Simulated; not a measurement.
# Charge state 0 of Sc_i (6-fold void) in MgSc2S4 (Fd-3m)

Wanted: the geometry of Sc_i (6-fold void) at charge 0 in MgSc2S4 (Fd-3m), and the states that it brings. We take a cell of 56 host atoms with 1 Sc put in.

Calculated with an electronic-structure code; plane-wave PAW DFT, PBEsol; relaxation and single points of a defect supercell.

## Step 1: Set-up

The cell holds 57 atoms: 8 Mg, 17 Sc and 32 S. Cell: a = 10.581 Å, b = 10.581 Å, c = 10.581 Å, α = 90.0°, β = 90.0°, γ = 90.0°. It derives from MgSc2S4 (space group Fd-3m). Nearest the centre at fractional (0.250, 0.250, 0.008): Sc57 at 0.00 Å, S49 at 2.30 Å, S29 at 2.30 Å, S25 at 2.30 Å, S53 at 2.30 Å, Sc21 at 2.34 Å, Sc17 at 2.34 Å, Mg5 at 2.56 Å.

Screening for the image-charge correction: ε∞ = 6.61, ε0 = 15.67, from a response run on this crystal (DFPT, PBEsol) at that run's own cell.

The cell's shortest repeat is 10.6 Å.

Spin is on, and the cell's moment is fixed at 1 μB.

## Step 2: Relaxing the atoms, PBEsol

Each atom starts 0.05 Å or so off its site in a random direction: a symmetric start keeps its symmetry, and would miss off-centre moves and Jahn–Teller distortions. Forces are taken at one point at (¼, ¼, ¼). The electron count is odd, so at least one spin is unpaired; this run locks the moment at 1 μB.

q0_M1.relax/input.yaml reads:

```yaml
crystal:
  lattice:
    - [10.58071308, 0.0, 0.0]
    - [0.0, 10.58071308, 0.0]
    - [0.0, 0.0, 10.58071308]
  atoms:
    - { symbol: Mg, position: [0.0, 0.0, 0.0] }
    - { symbol: Mg, position: [0.0, 0.5, 0.5] }
    - { symbol: Mg, position: [0.5, 0.0, 0.5] }
    - { symbol: Mg, position: [0.5, 0.5, 0.0] }
    - { symbol: Mg, position: [0.25, 0.25, 0.25] }
    - { symbol: Mg, position: [0.25, 0.75, 0.75] }
    - { symbol: Mg, position: [0.75, 0.25, 0.75] }
    - { symbol: Mg, position: [0.75, 0.75, 0.25] }
    - { symbol: Sc, position: [0.125, 0.125, 0.625] }
    - { symbol: Sc, position: [0.125, 0.625, 0.125] }
    - { symbol: Sc, position: [0.625, 0.125, 0.125] }
    - { symbol: Sc, position: [0.625, 0.625, 0.625] }
    - { symbol: Sc, position: [0.375, 0.375, 0.625] }
    - { symbol: Sc, position: [0.375, 0.875, 0.125] }
    - { symbol: Sc, position: [0.875, 0.375, 0.125] }
    - { symbol: Sc, position: [0.875, 0.875, 0.625] }
    - { symbol: Sc, position: [0.375, 0.125, 0.875] }
    - { symbol: Sc, position: [0.375, 0.625, 0.375] }
    - { symbol: Sc, position: [0.875, 0.125, 0.375] }
    - { symbol: Sc, position: [0.875, 0.625, 0.875] }
    - { symbol: Sc, position: [0.125, 0.375, 0.875] }
    - { symbol: Sc, position: [0.125, 0.875, 0.375] }
    - { symbol: Sc, position: [0.625, 0.375, 0.375] }
    - { symbol: Sc, position: [0.625, 0.875, 0.875] }
    - { symbol: S, position: [0.38308278, 0.11691722, 0.11691722] }
    - { symbol: S, position: [0.38308278, 0.61691722, 0.61691722] }
    - { symbol: S, position: [0.88308278, 0.11691722, 0.61691722] }
    - { symbol: S, position: [0.88308278, 0.61691722, 0.11691722] }
    - { symbol: S, position: [0.36691722, 0.36691722, 0.86691722] }
    - { symbol: S, position: [0.36691722, 0.86691722, 0.36691722] }
    - { symbol: S, position: [0.86691722, 0.36691722, 0.36691722] }
    - { symbol: S, position: [0.86691722, 0.86691722, 0.86691722] }
    - { symbol: S, position: [0.36691722, 0.13308278, 0.63308278] }
    - { symbol: S, position: [0.36691722, 0.63308278, 0.13308278] }
    - { symbol: S, position: [0.86691722, 0.13308278, 0.13308278] }
    - { symbol: S, position: [0.86691722, 0.63308278, 0.63308278] }
    - { symbol: S, position: [0.11691722, 0.11691722, 0.38308278] }
    - { symbol: S, position: [0.11691722, 0.61691722, 0.88308278] }
    - { symbol: S, position: [0.61691722, 0.11691722, 0.88308278] }
    - { symbol: S, position: [0.61691722, 0.61691722, 0.38308278] }
    - { symbol: S, position: [0.38308278, 0.38308278, 0.38308278] }
    - { symbol: S, position: [0.38308278, 0.88308278, 0.88308278] }
    - { symbol: S, position: [0.88308278, 0.38308278, 0.88308278] }
    - { symbol: S, position: [0.88308278, 0.88308278, 0.38308278] }
    - { symbol: S, position: [0.13308278, 0.36691722, 0.63308278] }
    - { symbol: S, position: [0.13308278, 0.86691722, 0.13308278] }
    - { symbol: S, position: [0.63308278, 0.36691722, 0.13308278] }
    - { symbol: S, position: [0.63308278, 0.86691722, 0.63308278] }
    - { symbol: S, position: [0.13308278, 0.13308278, 0.86691722] }
    - { symbol: S, position: [0.13308278, 0.63308278, 0.36691722] }
    - { symbol: S, position: [0.63308278, 0.13308278, 0.36691722] }
    - { symbol: S, position: [0.63308278, 0.63308278, 0.86691722] }
    - { symbol: S, position: [0.11691722, 0.38308278, 0.11691722] }
    - { symbol: S, position: [0.11691722, 0.88308278, 0.61691722] }
    - { symbol: S, position: [0.61691722, 0.38308278, 0.61691722] }
    - { symbol: S, position: [0.61691722, 0.88308278, 0.11691722] }
  supercell: [1, 1, 1]
  defects: [{ interstitial: { symbol: Sc, position: [0.25, 0.25, 0.007651] } }]
basis:
  ecutwfc: 420
  xc_grid: 2
hamiltonian:
  xc: pbesol
kpoints:
  mp_grid: { grid: [1, 1, 1], shift: [0.25, 0.25, 0.25] }
magnetization:
  spin_polarized: true
  initial_magnetization: 1
  spin_locking: { lock_magnetization: hard }
scf:
  occupations: { method: fixed }
  max_iter: 80
output:
  forces: true
  charged_corrections: { epsilon: 6.61, static_epsilon: 15.67 }
relax:
  f_tol: 0.02
  max_steps: 80
  random_displacement: { amplitude: 0.05, seed: 4531 }
checkpoint:
  write: "../q0_M1.relax.run"
  compress: false
  write_wavefunctions: true
  write_every: 100000
```

Command:

```sh
$ dft run input.yaml --threads 4 --pin off --max-ram 14131MiB --backend cpu --events-out ev --progress --plain --runs-dir out
```

Numbers of over 12 decimals in the logs are rounded to 6 here.

What it wrote:

```text
[... repeated set-up lines and file paths are left out, and long positions are rounded to six places ...]
Engine: dft, aarch64-unknown-linux-gnu
Pseudopotentials: kind: paw
Pseudopotential: Mg, paw, valence charge 10, recommended cutoff 420 eV (normal), Mg.paw
Pseudopotential: Sc, paw, valence charge 11, recommended cutoff 420 eV (normal), Sc.paw
Pseudopotential: S, paw, valence charge 6, recommended cutoff 420 eV (normal), S.paw
Functional definition: PBEsol
  exchange = pbesol_x
  correlation = pbesol_c
Crystal: 57 atoms, lattice volume = 1184.527 Å³
Basis set: ecut = 420 eV, 23031 PW (Γ), exchange–correlation on 144×144×144 points (8 copies of the dense FFT grid, shifted against one another)
Bands: 287, of which v1, the nominal top of the filled ones, is band 230 counted from 1 (229 counted from 0)
Symmetry: 1 space group operations
k-points: 1
Non-local potential: Mg, projectors of the file, l = 0: 3, l = 1: 2, l = 2: 1
Non-local potential: Sc, projectors of the file, l = 0: 3, l = 1: 2, l = 2: 3, l = 3: 1
Non-local potential: S, projectors of the file, l = 0: 2, l = 1: 2, l = 2: 2
PAW form: soft (Blöchl's): semilocal exchange-correlation on the pseudo side does not see the compensation charge
PAW frozen core: Mg, regenerated for the run's functional, and the local potential with it (the file was generated under x = pbe(κ = 0.804, μ = 0.219515), c = pbe(β = 0.066725))
PAW frozen core: Sc, regenerated for the run's functional, and the local potential with it (the file was generated under x = pbe(κ = 0.804, μ = 0.219515), c = pbe(β = 0.066725))
PAW frozen core: S, regenerated for the run's functional, and the local potential with it (the file was generated under x = pbe(κ = 0.804, μ = 0.219515), c = pbe(β = 0.066725))
PAW one-centre angular grid: Mg, 110 points (default); XC on 64 Gauss nodes
PAW one-centre angular grid: Sc, 590 points (default); XC on 64 Gauss nodes
PAW one-centre angular grid: S, 110 points (default); XC on 64 Gauss nodes
Initial density: superposition of atomic densities (chi_scale 0.1, normalization cell, long waves kept (reshape's long-wave potential 0.18 eV rms))
Starting moments: Σ|m| = 1 μB on 57 of 57 sites
Initial wavefunctions: pseudopotential atomic-orbital guess
Functional: x = pbesol(κ = 0.804, μ = 0.123457), c = pbesol(β = 0.046)
SCF iter   1: F=—  HF=-79623.940574 eV  |F-HF|=—  |Δ(HF+E_count)|=         —  Δρ=3.79e-2 (↑3.79e-2 ↓3.56e-2)  dr2=2.40e2  dr2_m=5.77e-2  M=1.000 μB ∫|m|=1.010 μB  β_m=0.30  ethr=3.10e-3  ⟨swp⟩=3.0  Hψ=1530  notcnv=0  defer=110
preconditioner: auto → Resta (q_TF=auto, 2.330 Å⁻¹)  ε∞=7.2  [insulator: Δε(μ)=0.043 eV  Ē_g=6.962 eV  n_scr=250 (ndim 8)  ℏωp=17.4 eV  f_vac=0.000  ε∞_Penn≈7.2]
spin=Collinear: Resta preconditioning applied to the charge; magnetization (m = ρ↑ − ρ↓) channel mixes plain (no charge-response kernel on spin).
SCF iter   2: F=—  HF=-79608.417105 eV  |F-HF|=—  |Δ(HF+E_count)|=    1.55e1  Δρ=1.63e-2 (↑1.63e-2 ↓1.62e-2)  dr2=2.47e1  dr2_m=1.62e-2  M=1.000 μB ∫|m|=1.015 μB  β_m=0.29  ethr=3.10e-3  ⟨swp⟩=4.0  Hψ=1056  notcnv=0  defer=107
SCF iter   3: F=—  HF=-79605.583793 eV  |F-HF|=—  |Δ(HF+E_count)|=    2.83e0  Δρ=1.10e-2 (↑1.07e-2 ↓1.10e-2)  dr2=9.91e0  dr2_m=2.14e-2  M=1.000 μB ∫|m|=1.023 μB  β_m=0.60  ethr=3.10e-3  ⟨swp⟩=3.0  Hψ=1046  notcnv=0  defer=106
SCF iter   4: F=—  HF=-79604.164297 eV  |F-HF|=—  |Δ(HF+E_count)|=    1.42e0  Δρ=8.46e-3 (↑8.46e-3 ↓6.33e-3)  dr2=5.20e0  dr2_m=2.70e-2  M=1.000 μB ∫|m|=1.124 μB  β_m=0.54  ethr=2.16e-3  ⟨swp⟩=3.0  Hψ=1065  notcnv=0  defer=109
SCF iter   5: F=—  HF=-79603.545595 eV  |F-HF|=—  |Δ(HF+E_count)|=   6.19e-1  Δρ=2.72e-3 (↑2.72e-3 ↓2.29e-3)  dr2=5.58e-1  dr2_m=3.44e-3  M=1.000 μB ∫|m|=1.159 μB  β_m=0.62  ethr=1.13e-3  ⟨swp⟩=4.0  Hψ=758  notcnv=0  defer=110
SCF iter   6: F=—  HF=-79603.515896 eV  |F-HF|=—  |Δ(HF+E_count)|=   2.97e-2  Δρ=1.17e-3 (↑1.17e-3 ↓9.88e-4)  dr2=5.86e-2  dr2_m=2.49e-3  M=1.000 μB ∫|m|=1.175 μB  β_m=0.75  ethr=1.22e-4  ⟨swp⟩=2.0  Hψ=884  notcnv=0  defer=111
SCF iter   7: F=—  HF=-79603.535493 eV  |F-HF|=—  |Δ(HF+E_count)|=   1.96e-2  Δρ=9.26e-4 (↑9.26e-4 ↓5.14e-4)  dr2=4.48e-2  dr2_m=1.55e-3  M=1.000 μB ∫|m|=1.175 μB  β_m=0.80  ethr=1.28e-5  ⟨swp⟩=4.0  Hψ=901  notcnv=0  defer=111
SCF iter   8: F=—  HF=-79603.545674 eV  |F-HF|=—  |Δ(HF+E_count)|=   1.02e-2  Δρ=1.15e-3 (↑1.15e-3 ↓4.72e-4)  dr2=7.77e-2  dr2_m=1.64e-3  M=1.000 μB ∫|m|=1.200 μB  β_m=0.62  ethr=9.76e-6  ⟨swp⟩=4.5  Hψ=902  notcnv=0  defer=111
SCF iter   9: F=—  HF=-79603.541482 eV  |F-HF|=—  |Δ(HF+E_count)|=   4.19e-3  Δρ=3.59e-4 (↑3.59e-4 ↓1.32e-4)  dr2=4.32e-3  dr2_m=3.02e-4  M=1.000 μB ∫|m|=1.196 μB  β_m=0.75  ethr=9.76e-6  ⟨swp⟩=3.5  Hψ=755  notcnv=0  defer=111
SCF iter  10: F=—  HF=-79603.543579 eV  |F-HF|=—  |Δ(HF+E_count)|=   2.10e-3  Δρ=1.94e-4 (↑1.94e-4 ↓8.98e-5)  dr2=6.20e-4  dr2_m=1.60e-4  M=1.000 μB ∫|m|=1.212 μB  β_m=0.82  ethr=9.42e-7  ⟨swp⟩=2.0  Hψ=993  notcnv=0  defer=111
SCF iter  11: F=—  HF=-79603.544099 eV  |F-HF|=—  |Δ(HF+E_count)|=   5.20e-4  Δρ=1.43e-4 (↑1.43e-4 ↓9.74e-5)  dr2=1.84e-4  dr2_m=1.33e-4  M=1.000 μB ∫|m|=1.235 μB  β_m=0.91  ethr=1.35e-7  ⟨swp⟩=3.0  Hψ=898  notcnv=0  defer=111
SCF iter  12: F=—  HF=-79603.544628 eV  |F-HF|=—  |Δ(HF+E_count)|=   5.29e-4  Δρ=1.41e-4 (↑1.41e-4 ↓9.99e-5)  dr2=2.74e-4  dr2_m=1.31e-4  M=1.000 μB ∫|m|=1.272 μB  β_m=0.96  ethr=4.00e-8  ⟨swp⟩=3.5  Hψ=1265  notcnv=0  defer=111
SCF iter  13: F=—  HF=-79603.545200 eV  |F-HF|=—  |Δ(HF+E_count)|=   5.72e-4  Δρ=1.25e-4 (↑1.25e-4 ↓7.47e-5)  dr2=3.37e-4  dr2_m=7.03e-5  M=1.000 μB ∫|m|=1.315 μB  β_m=0.30  ethr=4.00e-8  ⟨swp⟩=4.0  Hψ=927  notcnv=0  defer=111
SCF iter  14: F=—  HF=-79603.545453 eV  |F-HF|=—  |Δ(HF+E_count)|=   2.52e-4  Δρ=6.38e-5 (↑6.38e-5 ↓5.65e-5)  dr2=5.54e-5  dr2_m=2.74e-5  M=1.000 μB ∫|m|=1.353 μB  β_m=0.76  ethr=4.00e-8  ⟨swp⟩=3.0  Hψ=920  notcnv=0  defer=111
SCF iter  15: F=—  HF=-79603.545499 eV  |F-HF|=—  |Δ(HF+E_count)|=   4.63e-5  Δρ=4.87e-5 (↑4.87e-5 ↓3.14e-5)  dr2=1.49e-5  dr2_m=1.46e-5  M=1.000 μB ∫|m|=1.414 μB  β_m=0.88  ethr=1.21e-8  ⟨swp⟩=4.0  Hψ=1385  notcnv=0  defer=111
SCF iter  16: F=—  HF=-79603.545576 eV  |F-HF|=—  |Δ(HF+E_count)|=   7.69e-5  Δρ=1.22e-5 (↑1.22e-5 ↓1.01e-5)  dr2=1.18e-5  dr2_m=2.05e-7  M=1.000 μB ∫|m|=1.383 μB  β_m=0.82  ethr=2.18e-9  ⟨swp⟩=5.5  Hψ=1839  notcnv=0
SCF iter  17: F=—  HF=-79603.545576 eV  |F-HF|=—  |Δ(HF+E_count)|=   7.44e-8  Δρ=8.25e-6 (↑8.25e-6 ↓5.72e-6)  dr2=1.44e-6  dr2_m=3.41e-7  M=1.000 μB ∫|m|=1.384 μB  β_m=0.79  ethr=2.18e-9  ⟨swp⟩=4.0  Hψ=1405  notcnv=0
[...]
relax step  30: F+E_penalty+E_count = -79609.19515258 eV  Δ(F+E_penalty+E_count) = -2.216e-1 eV  max|allowed force component| = 1.913e-1 eV/Å  Δτ_max = 0.2000 Å  (7 SCF iters, dr2 threshold 7.03e-5 eV, accepted)
relax step  31: F+E_penalty+E_count = -79609.20913650 eV  Δ(F+E_penalty+E_count) = -1.398e-2 eV  max|allowed force component| = 3.542e-1 eV/Å  Δτ_max = 0.1533 Å  (10 SCF iters, dr2 threshold 9.23e-6 eV, accepted)
relax step  32: F+E_penalty+E_count = -79609.24709407 eV  Δ(F+E_penalty+E_count) = -3.796e-2 eV  max|allowed force component| = 1.790e-1 eV/Å  Δτ_max = 0.1108 Å  (7 SCF iters, dr2 threshold 3.16e-5 eV, accepted)
relax step  33: F+E_penalty+E_count = -79609.25471666 eV  Δ(F+E_penalty+E_count) = -7.623e-3 eV  max|allowed force component| = 7.378e-2 eV/Å  Δτ_max = 0.0377 Å  (7 SCF iters, dr2 threshold 8.18e-6 eV, accepted)
relax step  34: F+E_penalty+E_count = -79609.25793207 eV  Δ(F+E_penalty+E_count) = -3.215e-3 eV  max|allowed force component| = 2.758e-2 eV/Å  Δτ_max = 0.0159 Å  (7 SCF iters, dr2 threshold 9.25e-7 eV, accepted)
relax step  35: F+E_penalty+E_count = -79609.25788574 eV  Δ(F+E_penalty+E_count) = +4.633e-5 eV  max|allowed force component| = 2.296e-2 eV/Å  Δτ_max = 0.0099 Å  (8 SCF iters, rejected (line search))
relax step  36: F+E_penalty+E_count = -79609.25793215 eV  Δ(F+E_penalty+E_count) = -8.065e-8 eV  max|allowed force component| = 2.768e-2 eV/Å  Δτ_max = 0.0000 Å  (8 SCF iters, accepted)
relax step  37: F+E_penalty+E_count = -79609.25788415 eV  Δ(F+E_penalty+E_count) = +4.800e-5 eV  max|allowed force component| = 2.305e-2 eV/Å  Δτ_max = 0.0099 Å  (8 SCF iters, rejected (line search))
SCF iter   1: F=—  HF=-79609.257415 eV  |F-HF|=—  |Δ(HF+E_count)|=         —  Δρ=1.46e-4 (↑1.41e-4 ↓1.46e-4)  dr2=7.80e-4  dr2_m=3.36e-6  M=1.000 μB ∫|m|=1.123 μB  β_m=0.30  ethr=1.97e-6  ⟨swp⟩=5.0  Hψ=1059  notcnv=0  defer=111
SCF iter   2: F=—  HF=-79609.257360 eV  |F-HF|=—  |Δ(HF+E_count)|=   5.50e-5  Δρ=1.05e-4 (↑9.98e-5 ↓1.05e-4)  dr2=3.36e-4  dr2_m=1.24e-6  M=1.000 μB ∫|m|=1.123 μB  β_m=0.59  ethr=1.70e-7  ⟨swp⟩=1.0  Hψ=614  notcnv=0  defer=110
SCF iter   3: F=—  HF=-79609.257360 eV  |F-HF|=—  |Δ(HF+E_count)|=   4.74e-7  Δρ=4.06e-5 (↑4.06e-5 ↓2.99e-5)  dr2=1.24e-4  dr2_m=1.03e-6  M=1.000 μB ∫|m|=1.123 μB  β_m=0.53  ethr=7.31e-8  ⟨swp⟩=2.0  Hψ=877  notcnv=0  defer=106
SCF iter   4: F=—  HF=-79609.257344 eV  |F-HF|=—  |Δ(HF+E_count)|=   1.60e-5  Δρ=9.88e-6 (↑9.88e-6 ↓9.34e-6)  dr2=6.79e-6  dr2_m=1.95e-8  M=1.000 μB ∫|m|=1.123 μB  β_m=0.66  ethr=2.71e-8  ⟨swp⟩=2.0  Hψ=661  notcnv=0  defer=106
SCF iter   5: F=—  HF=-79609.258293 eV  |F-HF|=—  |Δ(HF+E_count)|=   9.49e-4  Δρ=5.34e-6 (↑5.34e-6 ↓4.40e-6)  dr2=2.66e-6  dr2_m=8.51e-9  M=1.000 μB ∫|m|=1.123 μB  β_m=0.64  ethr=1.48e-9  ⟨swp⟩=2.0  Hψ=877  notcnv=0  defer=106
SCF iter   6: F=—  HF=-79609.258293 eV  |F-HF|=—  |Δ(HF+E_count)|=   5.93e-8  Δρ=2.31e-6 (↑2.31e-6 ↓1.88e-6)  dr2=5.15e-7  dr2_m=1.84e-9  M=1.000 μB ∫|m|=1.123 μB  β_m=0.67  ethr=5.81e-10  ⟨swp⟩=2.0  Hψ=775  notcnv=0  defer=106
SCF iter   7: F=—  HF=-79609.258293 eV  |F-HF|=—  |Δ(HF+E_count)|=   3.94e-8  Δρ=1.23e-6 (↑1.23e-6 ↓1.04e-6)  dr2=1.38e-7  dr2_m=3.75e-10  M=1.000 μB ∫|m|=1.123 μB  β_m=0.67  ethr=1.12e-10  ⟨swp⟩=2.5  Hψ=891  notcnv=0  defer=106
SCF iter   8: F=-79609.258293 eV  HF=-79609.258293 eV  |F-HF|=1.35e-8  |Δ(HF+E_count)|=   1.22e-8  Δρ=5.74e-7 (↑5.74e-7 ↓4.69e-7)  dr2=2.86e-8  dr2_m=1.05e-10  M=1.000 μB ∫|m|=1.123 μB  ethr=2.18e-11  ⟨swp⟩=4.0  Hψ=1447  notcnv=0
SCF 38 converged in 8 iterations: F = -79609.258293 eV  dr2 = 2.86e-8
relax step  38: F+E_penalty+E_count = -79609.25829347 eV  Δ(F+E_penalty+E_count) = -3.613e-4 eV  max|allowed force component| = 5.072e-3 eV/Å  Δτ_max = 0.0049 Å  (8 SCF iters, accepted)
NSCF: frozen V_eff on 1 k-points
the band table was solved once a step of the walk had ended and its energy, with any forces and stress, was formed, with the checks that follow a solve (2462 applications of the Hamiltonian). They found nothing against the state; [...]
SCF converged after 8 iterations
Stability checked in part: among states of this total moment the steps that led to this state did not find it unstable. No probe was made; neither looks for a lower state of another moment (fixed_total_moment; see scf.lower_state_search)
Magnetization: 1.0000 μB (230.0000 up, 229.0000 down)
Absolute magnetization: 1.1232 μB (∫|ρ↑−ρ↓|, with the PAW one-centre terms)
Spin contamination: 0.0044 ħ² per cell (⟨S²⟩ above its minimum at these occupations)
Per-site moments (μB) at R_I (Å): [(0.000259473, 1.005577), (0.000629623, 1.003722), (-0.000185452, 0.953745), [... 54 left out ...]
Free energy (F): -79609.258293 eV
Harris-Foulkes:  -79609.258293 eV  (|F-HF|=1.35e-8)
Internal energy: -79609.258293 eV  (E = F + TS)
E sigma→0 (E₀):  -79609.258293 eV
Fermi energy:    7.969440 (↑ 7.969440, ↓ 7.924975) eV
--- Per-component energies (eV) ---
  E_band       = -5882.703771
  E_kinetic    = 8508.329218
  E_local      = -34140.330136  (includes V_loc(G=0)·N_el)
  E_nonlocal   = 3063.502708
  E_hartree    = 12170.576890
  E_xc         = -5103.505079
  E_vxc        = -5333.335929  (∫ρ·V_xc dr)
  E_paw        = -36774.939866  (= ΣΔE_a)
  E_vpaw       = -2322.022916  (= ΣTr[D̂ρ^β])
  E_aug_tail   = 0.000202  (compensation charges beyond the density's cutoff)
  E_ewald      = -27337.538933
  E_core_change = 4.646701  (= ΣΔE_core)
  E_smearing   = -0.000000  (= −TS)
  E_closure    = -0.000000  (closes the sum)
  Σ components = -79609.258293   (vs F -79609.258293, Δ=0.00e0)
--- Forces (eV/Å), atoms counted from 1 ---
  atom   1  Mg    -0.00024150    -0.00040644    -0.00047619
  atom   2  Mg    -0.00029706     0.00168483     0.00003729
  [... 1 atom left out ...]
  atom   4  Mg     0.00356044    -0.00301422    -0.00186443
  atom   5  Mg     0.00097564    -0.00348507     0.00104639
  [... 11 atoms left out ...]
  atom  17  Sc    -0.00091672    -0.00071543    -0.00026613
  [... 3 atoms left out ...]
  atom  21  Sc    -0.00147744    -0.00004867    -0.00109335
  [... 3 atoms left out ...]
  atom  25  S     -0.00008714     0.00072595    -0.00048963
  [... 3 atoms left out ...]
  atom  29  S      0.00191536     0.00138634    -0.00051786
  [... 19 atoms left out ...]
  atom  49  S     -0.00058646    -0.00213170     0.00016614
  [... 3 atoms left out ...]
  atom  53  S      0.00091718    -0.00028846    -0.00046523
  [... 3 atoms left out ...]
  atom  57  Sc     0.00079459     0.00507176    -0.00087806
  max |Σ_I F_I| component: 1.04e-5 eV/Å
--- Band table (eV) ---
  k-point 0 ↑: bands = ["-68.6901", "-68.2271", "-68.1733", "-68.0611", [... 279 left out ...] "10.3013", "10.3357", "10.3656", "10.3877"]
  k-point 0 ↓: bands = ["-68.6902", "-68.2271", "-68.1735", "-68.0610", [... 279 left out ...] "10.3192", "10.3531", "10.3828", "10.4133"]
--- Relaxed structure (38 steps of the walk, 36 accepted, 0 SCFs on fresh bases) ---
  F+E_penalty+E_count = -79609.25829347 eV   max|allowed force component| = 5.072e-3 eV/Å
  atoms:
    - { symbol: Mg, position: [-0.000606, 0.003310, -0.000399] }
    - { symbol: Mg, position: [-0.000848, 0.495951, 0.492843] }
    [... 1 atom left out ...]
    - { symbol: Mg, position: [0.514288, 0.519678, -0.022506] }
    - { symbol: Mg, position: [0.336805, 0.140495, 0.354974] }
    [... 11 atoms left out ...]
    - { symbol: Sc, position: [0.370540, 0.124198, 0.870418] }
    [... 3 atoms left out ...]
    - { symbol: Sc, position: [0.119449, 0.374801, 0.874559] }
    [... 3 atoms left out ...]
    - { symbol: S, position: [0.369534, 0.120546, 0.118307] }
    [... 3 atoms left out ...]
    - { symbol: S, position: [0.364935, 0.369286, 0.877068] }
    [... 19 atoms left out ...]
    - { symbol: S, position: [0.130786, 0.132887, 0.861656] }
    [... 3 atoms left out ...]
    - { symbol: S, position: [0.113867, 0.375585, 0.119952] }
    [... 3 atoms left out ...]
    - { symbol: Sc, position: [0.350559, 0.362802, 0.131540] }
```

The job ended after 24 min (4 threads of Arm Neoverse V1, shared host; peak memory 3.5 GiB; 1.6 h of CPU time).

The steps of the relaxation (22 of 38):

| step | energy less that of the first step (eV) | largest force component (eV/Å) |
| --- | --- | --- |
| 1 | 0.0000 | 2.6951 |
| 3 | -3.1480 | 0.7292 |
| 5 | -3.3624 | 0.0544 |
| 6 | -3.3655 | 0.0225 |
| 8 | -3.3798 | 0.1751 |
| 10 | -3.4409 | 0.3138 |
| 12 | -3.5298 | 0.0497 |
| 13 | -3.5316 | 0.0599 |
| 15 | -3.5362 | 0.0156 |
| 17 | -3.5374 | 0.0213 |
| 19 | -3.5769 | 0.1927 |
| 20 | -3.6463 | 0.2684 |
| 22 | -3.8415 | 0.3286 |
| 24 | -4.1131 | 0.4769 |
| 26 | -4.5888 | 0.5536 |
| 27 | -4.8606 | 0.6155 |
| 29 | -5.4280 | 0.3811 |
| 31 | -5.6636 | 0.3542 |
| 33 | -5.7091 | 0.0738 |
| 34 | -5.7124 | 0.0276 |
| 36 | -5.7124 | 0.0277 |
| 38 | -5.7127 | 0.0051 |

Relaxation steps 35, 37 were tried and not accepted.

The atoms that moved most (Å, from the sites as typed, ahead of the random displacement, the mean shift of all atoms taken out):

| atom | dx | dy | dz | length |
| --- | --- | --- | --- | --- |
| Sc57 | 1.064 | 1.191 | 1.314 | 2.068 |
| Mg5 | 0.918 | -1.161 | 1.113 | 1.852 |
| Mg4 | 0.151 | 0.206 | -0.235 | 0.347 |
| S47 | -0.233 | 0.015 | -0.067 | 0.242 |
| Mg3 | 0.103 | -0.160 | 0.114 | 0.222 |
| S51 | -0.211 | -0.013 | -0.033 | 0.214 |
| S52 | 0.099 | 0.092 | -0.139 | 0.194 |
| S33 | -0.037 | -0.008 | -0.179 | 0.183 |

The largest force component ends at 0.0051 eV/Å, within the tolerance of 0.02 eV/Å. The energy fell by 5.71 eV, counted from the randomly displaced start.

Neighbours of Sc57 at the end:

| atom | distance (Å) |
| --- | --- |
| S53 | 2.511 |
| S25 | 2.575 |
| S41 | 2.580 |
| S29 | 2.698 |
| S34 | 2.716 |
| S47 | 2.758 |
| Mg4 | 2.900 |
| Mg5 | 3.338 |

(Part 1 of 2 ends here.)

[Logs are printed without paths, hosts, clocks, repeated set-up lines and the standing remarks that a program may print on its own settings, such as how far it seeks lower states.]

[Hosts, paths, dates, database ids (printed as entryN), source tags and the programs' standing remarks are cut or masked in the printed files.]

[A defect's name tells the site on which it was built; relaxed atoms can leave that site.]

[For some hosts the program warned that the k-mesh of the response run may be too coarse for force constants and the static dielectric constant; such warnings are not shown here.]
